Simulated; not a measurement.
# HfO2 (P2_1/c): Hf_i (6-fold void), q = +3

One charge state (+3) of a self-interstitial in HfO2 (P2_1/c), run in a cell of 96 host atoms with 1 Hf put in.

Main program and level: unnamed code; plane-wave PAW DFT, r2SCAN; relaxation and single points of a defect supercell at fixed charge in a uniform background.

## (1) Set-up

The cell holds 97 atoms: 33 Hf and 64 O. Its edges and angles: a = 10.229 Å, b = 10.363 Å, c = 10.593 Å, α = 90.0°, β = 99.5°, γ = 90.0°. It derives from HfO2 (space group P2_1/c). Nearest the centre at fractional (0.460, 0.238, 0.001): Hf97 at 0.00 Å, O57 at 1.99 Å, Hf3 at 1.99 Å, O10 at 2.02 Å, O72 at 2.02 Å, O23 at 2.09 Å, O7 at 2.22 Å, Hf61 at 2.59 Å. The cell carries charge +3.

The host's dielectric constants go in as inputs: principal values (4.69, 5.07, 5.10) for the electrons alone, principal values (14.94, 18.84, 20.97) with the ions, from a response run on this crystal (DFPT, PBEsol) at that run's own cell.

The cell's shortest repeat is 10.2 Å.

Spin is on, and the cell's moment is fixed at 1 μB.

## (2) Relaxing the atoms, r2SCAN

Each atom starts 0.05 Å or so off its site in a random direction. Forces are taken at one point at (¼, ¼, ¼). The cell holds 3 electrons fewer than the neutral one, with a uniform background that keeps it neutral on the whole. The electron count is odd, so at least one spin is unpaired; this run locks the moment at 1 μB.

qp3_M1.relax/input.yaml

```yaml
crystal:
  lattice:
    - [5.1147261, 0.0, 0.00439019]
    - [0.0, 5.18131446, 0.0]
    - [-0.87521973, 0.0, 5.22383692]
  atoms:
    - { symbol: Hf, position: [0.27617736, 0.45817268, 0.70826145] }
    - { symbol: Hf, position: [0.72382264, 0.95817268, 0.79173855] }
    - { symbol: Hf, position: [0.72382264, 0.54182732, 0.29173855] }
    - { symbol: Hf, position: [0.27617736, 0.04182732, 0.20826145] }
    - { symbol: O, position: [0.44799702, 0.74237159, 0.97842199] }
    - { symbol: O, position: [0.55200298, 0.24237159, 0.52157801] }
    - { symbol: O, position: [0.55200298, 0.25762841, 0.02157801] }
    - { symbol: O, position: [0.44799702, 0.75762841, 0.47842199] }
    - { symbol: O, position: [0.06994267, 0.3334755, 0.34426316] }
    - { symbol: O, position: [0.93005733, 0.8334755, 0.15573684] }
    - { symbol: O, position: [0.93005733, 0.6665245, 0.65573684] }
    - { symbol: O, position: [0.06994267, 0.1665245, 0.84426316] }
  supercell: [2, 2, 2]
  defects:
    - { interstitial: { symbol: Hf, position: [0.460359, 0.238119, 0.001468] } }
total_charge: 3
basis:
  ecutwfc: 500
  xc_grid: 2
hamiltonian:
  xc: r2scan
  pseudopotentials: { kind: paw, paw: { folder: soft_1 } }
kpoints:
  mp_grid: { grid: [1, 1, 1], shift: [0.25, 0.25, 0.25] }
magnetization:
  spin_polarized: true
  initial_magnetization: 1
  spin_locking: { lock_magnetization: hard }
scf:
  occupations: { method: fixed }
  max_iter: 80
output:
  forces: true
  charged_corrections:
    epsilon: [[5.04, 0.0, 0.14], [0.0, 5.07, 0.0], [0.14, 0.0, 4.75]]
    static_epsilon: [[20.65, 0.0, 1.35], [0.0, 18.84, 0.0], [1.35, 0.0, 15.26]]
relax:
  f_tol: 0.02
  max_steps: 80
  random_displacement: { amplitude: 0.05, seed: 6163 }
checkpoint:
  write: "../qp3_M1.relax.run"
  compress: false
  write_wavefunctions: true
  write_every: 100000
```

Launch:

```
$ dft run input.yaml --threads 5 --pin off --max-ram 37683MiB --backend cuda --events-out ev --progress --plain --runs-dir out
```

Numbers of over 12 decimals in the logs are rounded to 6 here.

Output:

```text
[... repeated set-up lines and file paths are left out, and long positions are rounded to six places ...]
Warning: This run holds its total moment fixed (magnetization.spin_locking.lock_magnetization: hard) and mixes its density by anderson or broyden (scf.mixing.algorithm, typed or taken by auto). [...]
Engine: dft, x86_64-unknown-linux-gnu
Pseudopotentials: kind: paw
Pseudopotential: Hf, paw, valence charge 26, recommended cutoff 500 eV (meta_gga), soft_1/Hf.paw
Pseudopotential: O, paw, valence charge 6, recommended cutoff 500 eV (meta_gga), soft_1/O.paw
Functional definition: r2SCAN
  parameter k0 = 0.174
  parameter k1 = 0.065
  parameter a1 = 4.9479
  exchange = r2scan_x(k0 = k0, k1 = k1, a1 = a1)
  correlation = r2scan_c
device memory: the entry about to start is reckoned to put 11.5 GiB on a device that reports 78.6 GiB free
GPU FFT provider: cuFFT
GPU libraries: cuBLAS 13.8.2, cuFFT 12.4.0, cuSOLVER 12.3.4
Crystal: 97 atoms, lattice volume = 1107.655 Å³
Basis set: ecut = 500 eV, 28081 PW (Γ), exchange–correlation on 150×160×160 points (8 copies of the dense FFT grid, shifted against one another)
Bands: 744, of which v1, the nominal top of the filled ones, is band 620 counted from 1 (619 counted from 0)
Symmetry: 1 space group operations
k-points: 1
Non-local potential: Hf, projectors of the file, l = 0: 3, l = 1: 2, l = 2: 2, l = 3: 3
Non-local potential: O, projectors of the file, l = 0: 2, l = 1: 2, l = 2: 1
PAW form: soft (Blöchl's): semilocal exchange-correlation on the pseudo side does not see the compensation charge
PAW frozen core: Hf, regenerated for the run's functional (the file was generated under x = pbe(κ = 0.804, μ = 0.219515), c = pbe(β = 0.066725))
PAW frozen core: O, regenerated for the run's functional (the file was generated under x = pbe(κ = 0.804, μ = 0.219515), c = pbe(β = 0.066725))
PAW one-centre angular grid: Hf, 974 points (default); XC on 224 Gauss nodes
PAW one-centre angular grid: O, 302 points (default); XC on 160 Gauss nodes
Initial density: superposition of atomic densities (chi_scale 0.1, normalization cell, long waves kept (reshape's long-wave potential 0.58 eV rms))
Starting moments: Σ|m| = 1 μB on 97 of 97 sites
Initial wavefunctions: pseudopotential atomic-orbital guess
GPU buffer pool allocated for 480000 grid points (all kernels)
GPU transforms: local potential: pruned to the plane-wave sphere, on 75×75×80; band sums: pruned to the plane-wave sphere, on 75×80×80
Functional: x = r2scan, c = r2scan; τ floored in thin density (d = 2e-4 eV/Å³)
SCF iter   1: F=—  HF=-555873.499271 eV  |F-HF|=—  |Δ(HF+E_count)|=         —  Δρ=6.33e-2 (↑6.15e-2 ↓6.33e-2)  dr2=3.90e2  dr2_τ=3.40e0  dr2_m=5.72e-2  M=1.000 μB ∫|m|=1.073 μB  β_m=1.20  ethr=3.10e-3  ⟨swp⟩=4.0  Hψ=6394  notcnv=0  defer=242
preconditioner: auto → Resta (q_TF=auto, 2.780 Å⁻¹)  ε∞=4.6  [insulator: Δε(μ)=0.049 eV  Ē_g=20.140 eV  n_scr=414 (ndim 8)  ℏωp=38.1 eV  f_vac=0.010  ε∞_Penn≈4.6]
spin=Collinear: Resta preconditioning applied to the charge; magnetization (m = ρ↑ − ρ↓) channel mixes plain (no charge-response kernel on spin).
SCF iter   2: F=—  HF=-555839.549374 eV  |F-HF|=—  |Δ(HF+E_count)|=    3.39e1  Δρ=3.56e-2 (↑3.47e-2 ↓3.56e-2)  dr2=4.96e1  dr2_τ=2.55e0  dr2_m=1.78e-1  M=1.000 μB ∫|m|=1.296 μB  β_m=1.20  ethr=3.10e-3  ⟨swp⟩=5.0  Hψ=3285  notcnv=0  defer=245  κ⁻¹=1.0e0(r=1)
SCF iter   3: F=—  HF=-555836.932720 eV  |F-HF|=—  |Δ(HF+E_count)|=    2.62e0  Δρ=2.54e-2 (↑2.54e-2 ↓2.54e-2)  dr2=2.68e1  dr2_τ=3.04e-1  dr2_m=3.60e-3  M=1.000 μB ∫|m|=1.184 μB  β_m=1.20  ethr=3.10e-3  ⟨swp⟩=3.0  Hψ=2510  notcnv=0  defer=244  κ⁻¹=1.5e-2(r=2)
SCF iter   4: F=—  HF=-555833.228299 eV  |F-HF|=—  |Δ(HF+E_count)|=    3.70e0  Δρ=1.04e-2 (↑1.04e-2 ↓1.03e-2)  dr2=4.56e0  dr2_τ=6.29e-2  dr2_m=7.29e-3  M=1.000 μB ∫|m|=1.113 μB  β_m=1.20  ethr=2.16e-3  ⟨swp⟩=3.5  Hψ=2587  notcnv=0  defer=245  κ⁻¹=4.3e-3(r=3)
SCF iter   5: F=—  HF=-555832.958849 eV  |F-HF|=—  |Δ(HF+E_count)|=   2.69e-1  Δρ=5.71e-3 (↑5.49e-3 ↓5.71e-3)  dr2=1.01e0  dr2_τ=1.85e-2  dr2_m=1.64e-3  M=1.000 μB ∫|m|=1.098 μB  β_m=1.20  ethr=3.68e-4  ⟨swp⟩=4.0  Hψ=2905  notcnv=0  defer=245  κ⁻¹=1.0e-3(r=4)
SCF iter   6: F=—  HF=-555833.191678 eV  |F-HF|=—  |Δ(HF+E_count)|=   2.33e-1  Δρ=3.05e-3 (↑3.05e-3 ↓3.01e-3)  dr2=3.27e-1  dr2_τ=4.14e-3  dr2_m=7.22e-4  M=1.000 μB ∫|m|=1.095 μB  β_m=1.20  ethr=8.12e-5  ⟨swp⟩=3.0  Hψ=2494  notcnv=0  defer=245  κ⁻¹=1.5e-4(r=5)
SCF iter   7: F=—  HF=-555833.285671 eV  |F-HF|=—  |Δ(HF+E_count)|=   9.40e-2  Δρ=1.83e-3 (↑1.81e-3 ↓1.83e-3)  dr2=1.01e-1  dr2_τ=1.93e-3  dr2_m=8.85e-4  M=1.000 μB ∫|m|=1.090 μB  β_m=1.20  ethr=2.64e-5  ⟨swp⟩=3.0  Hψ=2493  notcnv=0  defer=245  κ⁻¹=7.5e-5(r=6)
SCF iter   8: F=—  HF=-555833.276456 eV  |F-HF|=—  |Δ(HF+E_count)|=   9.21e-3  Δρ=4.75e-4 (↑4.75e-4 ↓4.59e-4)  dr2=8.09e-3  dr2_τ=1.30e-4  dr2_m=3.34e-5  M=1.000 μB ∫|m|=1.090 μB  β_m=1.20  ethr=8.14e-6  ⟨swp⟩=4.5  Hψ=2498  notcnv=0  defer=245  κ⁻¹=1.1e-5(r=7)
SCF iter   9: F=—  HF=-555833.267477 eV  |F-HF|=—  |Δ(HF+E_count)|=   8.98e-3  Δρ=3.81e-4 (↑3.74e-4 ↓3.81e-4)  dr2=3.50e-3  dr2_τ=1.43e-4  dr2_m=6.39e-6  M=1.000 μB ∫|m|=1.089 μB  β_m=1.20  ethr=6.53e-7  ⟨swp⟩=3.0  Hψ=2733  notcnv=0  defer=245  κ⁻¹=2.3e-6(r=8)
SCF iter  10: F=—  HF=-555833.273360 eV  |F-HF|=—  |Δ(HF+E_count)|=   5.88e-3  Δρ=2.22e-4 (↑2.22e-4 ↓2.20e-4)  dr2=1.30e-3  dr2_τ=2.86e-5  dr2_m=4.70e-6  M=1.000 μB ∫|m|=1.089 μB  β_m=1.20  ethr=2.82e-7  ⟨swp⟩=2.0  Hψ=2491  notcnv=0  defer=245  κ⁻¹=1.5e-5(r=8)
SCF iter  11: F=—  HF=-555833.275061 eV  |F-HF|=—  |Δ(HF+E_count)|=   1.70e-3  Δρ=1.06e-4 (↑1.06e-4 ↓1.05e-4)  dr2=2.98e-4  dr2_τ=4.84e-6  dr2_m=1.75e-6  M=1.000 μB ∫|m|=1.088 μB  β_m=1.20  ethr=1.05e-7  ⟨swp⟩=2.5  Hψ=2492  notcnv=0  defer=245  κ⁻¹=6.6e-6(r=8)
SCF iter  12: F=—  HF=-555833.275105 eV  |F-HF|=—  |Δ(HF+E_count)|=   4.41e-5  Δρ=4.77e-5 (↑4.72e-5 ↓4.77e-5)  dr2=6.16e-5  dr2_τ=1.01e-6  dr2_m=1.03e-7  M=1.000 μB ∫|m|=1.088 μB  β_m=1.20  ethr=2.40e-8  ⟨swp⟩=2.0  Hψ=2487  notcnv=0  defer=245  κ⁻¹=5.6e-6(r=8)
SCF iter  13: F=—  HF=-555833.275140 eV  |F-HF|=—  |Δ(HF+E_count)|=   3.45e-5  Δρ=1.79e-5 (↑1.59e-5 ↓1.79e-5)  dr2=7.50e-6  dr2_τ=2.02e-7  dr2_m=1.39e-7  M=1.000 μB ∫|m|=1.088 μB  β_m=1.20  ethr=8.07e-10  ⟨swp⟩=5.0  Hψ=7963  notcnv=0  κ⁻¹=8.9e-6(r=8)
SCF iter  14: F=-555833.275159 eV  HF=-555833.275153 eV  |F-HF|=5.26e-6  |Δ(HF+E_count)|=   1.36e-5  Δρ=1.17e-5 (↑1.17e-5 ↓1.15e-5)  dr2=2.73e-6  dr2_τ=8.00e-8  dr2_m=1.52e-8  M=1.000 μB ∫|m|=1.088 μB  ethr=6.05e-10  ⟨swp⟩=6.0  Hψ=5842  notcnv=0
SCF 1 converged in 14 iterations: F = -555833.275159 eV  dr2 = 2.73e-6
[...]
SCF iter   4: F=—  HF=-555847.760828 eV  |F-HF|=—  |Δ(HF+E_count)|=   7.05e-3  Δρ=5.58e-5 (↑5.58e-5 ↓5.58e-5)  dr2=5.28e-5  dr2_τ=1.06e-6  dr2_m=9.24e-9  M=1.000 μB ∫|m|=1.091 μB  β_m=1.20  ethr=2.44e-8  ⟨swp⟩=2.0  Hψ=2489  notcnv=0  defer=245  κ⁻¹=9.0e-4(r=3)
SCF iter   5: F=—  HF=-555847.768198 eV  |F-HF|=—  |Δ(HF+E_count)|=   7.37e-3  Δρ=2.48e-5 (↑2.48e-5 ↓2.48e-5)  dr2=1.31e-5  dr2_τ=2.28e-7  dr2_m=2.00e-8  M=1.000 μB ∫|m|=1.091 μB  β_m=1.20  ethr=4.27e-9  ⟨swp⟩=2.0  Hψ=2413  notcnv=0  defer=240  κ⁻¹=3.4e-4(r=4)
SCF iter   6: F=—  HF=-555847.768199 eV  |F-HF|=—  |Δ(HF+E_count)|=   1.48e-6  Δρ=6.32e-6 (↑6.18e-6 ↓6.32e-6)  dr2=1.36e-6  dr2_τ=2.14e-8  dr2_m=6.25e-9  M=1.000 μB ∫|m|=1.091 μB  β_m=1.20  ethr=1.05e-9  ⟨swp⟩=2.0  Hψ=2478  notcnv=0  defer=240  κ⁻¹=1.1e-4(r=5)
SCF iter   7: F=—  HF=-555847.768199 eV  |F-HF|=—  |Δ(HF+E_count)|=   2.37e-7  Δρ=4.62e-6 (↑4.61e-6 ↓4.62e-6)  dr2=3.63e-7  dr2_τ=7.56e-9  dr2_m=1.02e-9  M=1.000 μB ∫|m|=1.091 μB  β_m=1.20  ethr=1.10e-10  ⟨swp⟩=2.0  Hψ=2485  notcnv=0  defer=240  κ⁻¹=1.1e-5(r=6)
SCF iter   8: F=—  HF=-555847.768200 eV  |F-HF|=—  |Δ(HF+E_count)|=   3.88e-7  Δρ=3.14e-6 (↑3.14e-6 ↓3.11e-6)  dr2=1.48e-7  dr2_τ=3.03e-9  dr2_m=4.99e-10  M=1.000 μB ∫|m|=1.091 μB  β_m=1.20  ethr=8.07e-12  ⟨swp⟩=4.0  Hψ=4726  notcnv=0  κ⁻¹=4.6e-6(r=7)
SCF iter   9: F=-555847.768200 eV  HF=-555847.768200 eV  |F-HF|=1.72e-8  |Δ(HF+E_count)|=   1.32e-7  Δρ=5.96e-7 (↑5.89e-7 ↓5.96e-7)  dr2=8.10e-9  dr2_τ=2.59e-10  dr2_m=8.96e-11  M=1.000 μB ∫|m|=1.091 μB  ethr=8.07e-12  ⟨swp⟩=4.0  Hψ=5111  notcnv=0
SCF 8 converged in 9 iterations: F = -555847.768200 eV  dr2 = 8.10e-9
relax step   8: F+E_penalty+E_count = -555847.76819989 eV  Δ(F+E_penalty+E_count) = -9.056e-4 eV  max|allowed force component| = 1.966e-2 eV/Å  Δτ_max = 0.0072 Å  (9 SCF iters, accepted)
NSCF: frozen V_eff on 1 k-points
the band table was solved once a step of the walk had ended and its energy, with any forces and stress, was formed, with the checks that follow a solve (6229 applications of the Hamiltonian). They found nothing against the state; [...]
iter 1 solved again at ethr=1.00e-12 eV; its pass at ethr=3.10e-3 eV (dr2=8.20e-9 eV) is discarded
SCF iter   1: F=—  HF=-555847.768200 eV  |F-HF|=—  |Δ(HF+E_count)|=         —  Δρ=5.96e-7 (↑5.89e-7 ↓5.96e-7)  dr2=8.10e-9  dr2_τ=2.59e-10  dr2_m=8.94e-11  M=1.000 μB ∫|m|=1.091 μB  β_m=1.20  ethr=1.00e-12  ⟨swp⟩=2.0  Hψ=5369  notcnv=0
SCF iter   2: F=-555847.768200 eV  HF=-555847.768200 eV  |F-HF|=1.11e-8  |Δ(HF+E_count)|=   1.01e-8  Δρ=4.84e-7 (↑4.84e-7 ↓4.83e-7)  dr2=5.99e-9  dr2_τ=1.55e-10  dr2_m=2.15e-12  M=1.000 μB ∫|m|=1.091 μB  ethr=1.00e-12  ⟨swp⟩=3.0  Hψ=3874  notcnv=0
SCF 9 converged in 2 iterations: F = -555847.768200 eV  dr2 = 5.99e-9
NSCF: frozen V_eff on 1 k-points
the band table was solved once a step of the walk had ended and its energy, with any forces and stress, was formed, with the checks that follow a solve (4611 applications of the Hamiltonian). They found nothing against the state; [...]
SCF converged after 2 iterations
Stability not checked: this state was not tested for a lower state beside it, because the mixer in use, unlike msr1, does not test its closes by its own steps (another_mixer; see scf.mixing.algorithm and scf.lower_state_search)
Magnetization: 1.0000 μB (620.0000 up, 619.0000 down)
Absolute magnetization: 1.1067 μB (∫|ρ↑−ρ↓|, with the PAW one-centre terms)
Spin contamination: 0.0026 ħ² per cell (⟨S²⟩ above its minimum at these occupations)
Per-site moments (μB) at R_I (Å): [(0.000517393, 0.825485), (0.000340862, 0.840131), (0.129139, 0.826288), [... 94 left out ...]
Free energy (F): -555847.768200 eV
Harris-Foulkes:  -555847.768200 eV  (|F-HF|=1.11e-8)
Internal energy: -555847.768200 eV  (E = F + TS)
E sigma→0 (E₀):  -555847.768200 eV
Fermi energy:    15.938008 (↑ 15.938008, ↓ 12.854568) eV
--- Per-component energies (eV) ---
  E_band       = -1866.246902
  E_kinetic    = 24249.224610
  E_local      = -242199.115107  (includes V_loc(G=0)·N_el)
  E_nonlocal   = 5324.562289
  E_hartree    = 115406.095676
  E_xc         = -12863.585655
  E_vxc        = -15797.647461  (∫ρ·V_xc dr)
  E_paw        = -265420.477732  (= ΣΔE_a)
  E_vpaw       = -5127.439584  (= ΣTr[D̂ρ^β])
  E_aug_tail   = 0.020149  (compensation charges beyond the density's cutoff)
  E_vtau       = 871.958045  (kinetic-family band-sum trace: ∫τ·v_τ [+ j·A + Jᵃ·Aᵃ] dr)
  E_ewald      = -180353.059483
  E_core_change = 8.567054  (= ΣΔE_core)
  E_smearing   = -0.000000  (= −TS)
  E_closure    = 0.000000  (closes the sum)
  E_deformation_potential = 68.114604  (in the stress; not in F)
  Σ components = -555847.768200   (vs F -555847.768200, Δ=0.00e0)
--- Forces (eV/Å), atoms counted from 1 ---
  atom   1  Hf     0.00688265     0.00337877    -0.01168765
  atom   2  Hf    -0.00067377    -0.00649800    -0.01245762
  atom   3  Hf     0.01947652    -0.00256418     0.00707800
  [... 3 atoms left out ...]
  atom   7  O     -0.00492840    -0.01189441    -0.00173891
  [... 2 atoms left out ...]
  atom  10  O      0.00178511     0.00405060    -0.00064257
  [... 3 atoms left out ...]
  atom  14  Hf    -0.00228733     0.00088513     0.00756780
  [... 2 atoms left out ...]
  atom  17  O      0.00779170    -0.00667608    -0.00577768
  [... 5 atoms left out ...]
  atom  23  O      0.00886745    -0.00524237    -0.00213166
  [... 33 atoms left out ...]
  atom  57  O     -0.00813935     0.00601202     0.00570928
  [... 3 atoms left out ...]
  atom  61  Hf    -0.01521394     0.00526851     0.00855739
  [... 10 atoms left out ...]
  atom  72  O      0.00818380     0.00449763    -0.00286986
  [... 24 atoms left out ...]
  atom  97  Hf    -0.00783405     0.01053967    -0.01513049
  max |Σ_I F_I| component: 8.51e-4 eV/Å
--- Charged-cell corrections in eV (Makov–Payne, q = +3.000 e, ε = [[20.650, 0.000, 1.350], [0.000, 18.840, 0.000], [1.350, 0.000, 15.260]]) ---
  F (periodic)     = -555847.768200  (uncorrected; the corrections below are reported, never added to it)
  E_corr1          = +0.976620  (monopole, q²α_M/2ε̄L, of the cell on which ε is isotropic)
  F Makov-Payne    = -555846.791580  (F + E_corr1; no measured alignment; for a localised charge, not one spread in a band: unchecked)
  no potential alignment in this run, which stands beside a crystal: run the host's input off dft write-host-input, and read the two finished runs by dft place-levels (neither reads a slab, a wire or a sheet, whose cell leaves a vacuum)
--- Band table (eV) ---
  k-point 0 ↑: bands = ["-49.1508", "-49.0570", "-49.0016", "-48.9906", [... 736 left out ...] "22.2730", "22.3217", "22.3546", "22.4100"]
  k-point 0 ↓: bands = ["-49.1478", "-49.0540", "-49.0002", "-48.9778", [... 736 left out ...] "22.2830", "22.3350", "22.3859", "22.4290"]
--- Relaxed structure (8 steps of the walk, 8 accepted, 0 SCFs on fresh bases) ---
  F+E_penalty+E_count = -555847.76819989 eV   max|allowed force component| = 1.966e-2 eV/Å
  atoms:
    - { symbol: Hf, position: [0.129305, 0.230244, 0.365460] }
    - { symbol: Hf, position: [0.359540, 0.486246, 0.403759] }
    - { symbol: Hf, position: [0.344079, 0.271609, 0.183894] }
    [... 3 atoms left out ...]
    - { symbol: O, position: [0.281160, 0.118921, 0.026398] }
    [... 2 atoms left out ...]
    - { symbol: O, position: [0.468079, 0.408979, 0.072255] }
    [... 3 atoms left out ...]
    - { symbol: Hf, position: [0.359008, 0.497135, 0.893125] }
    [... 2 atoms left out ...]
    - { symbol: O, position: [0.237172, 0.359390, 0.992589] }
    [... 5 atoms left out ...]
    - { symbol: O, position: [0.478676, 0.342754, 0.827583] }
    [... 33 atoms left out ...]
    - { symbol: O, position: [0.529380, 0.171343, 0.159534] }
    [... 3 atoms left out ...]
    - { symbol: Hf, position: [0.663497, 0.229922, 0.838633] }
    [... 10 atoms left out ...]
    - { symbol: O, position: [0.541884, 0.085039, 0.921009] }
    [... 24 atoms left out ...]
    - { symbol: Hf, position: [0.431892, 0.232326, -0.026827] }
```

The job ended after 28 s (1 × NVIDIA H100 80GB HBM3 with 5 threads of AMD EPYC 7R13 (Zen 3), shared host; peak memory 4.3 GiB).

Step by step:

```
step  energy less that of the first step (eV)  largest force component (eV/Å)
   1                                   0.0000                         25.3884
   2                                  -8.7601                          9.4171
   3                                 -13.4019                          3.0122
   4                                 -14.3565                          0.6346
   5                                 -14.4689                          0.2395
   6                                 -14.4857                          0.2146
   7                                 -14.4921                          0.0439
   8                                 -14.4930                          0.0197
```

The atoms that moved most (Å, from the sites as typed, ahead of the random displacement, the mean shift of all atoms taken out):

```
atom      dx      dy      dz  length
 Hf3  -0.253   0.006   0.397   0.471
 O18   0.197   0.210   0.359   0.460
Hf97  -0.246  -0.062  -0.296   0.390
Hf61   0.283   0.007  -0.162   0.326
  O8  -0.153   0.096   0.130   0.223
  O7   0.021  -0.104   0.163   0.195
Hf14  -0.029   0.185  -0.029   0.190
  O6  -0.103   0.008   0.158   0.189
```

The largest force component ends at 0.0197 eV/Å, within the tolerance of 0.02 eV/Å. The energy fell by 14.49 eV, counted from the randomly displaced start.

Neighbours of Hf97 at the end:

```
atom  distance (Å)
 O72         2.026
 O23         2.040
  O7         2.089
 O10         2.112
 O57         2.155
 O18         2.323
 O17         2.425
 Hf3         2.572
```

(Part 1 of 2 ends here.)

[Logs are printed without paths, hosts, clocks, repeated set-up lines and the standing remarks that a program may print on its own settings, such as how far it seeks lower states.]

[Hosts, paths, dates, database ids (printed as entryN), source tags and the programs' standing remarks are cut or masked in the printed files.]

[A defect's name tells the site on which it was built; relaxed atoms can leave that site.]

[For some hosts the program warned that the k-mesh of the response run may be too coarse for force constants and the static dielectric constant; such warnings are not shown here.]
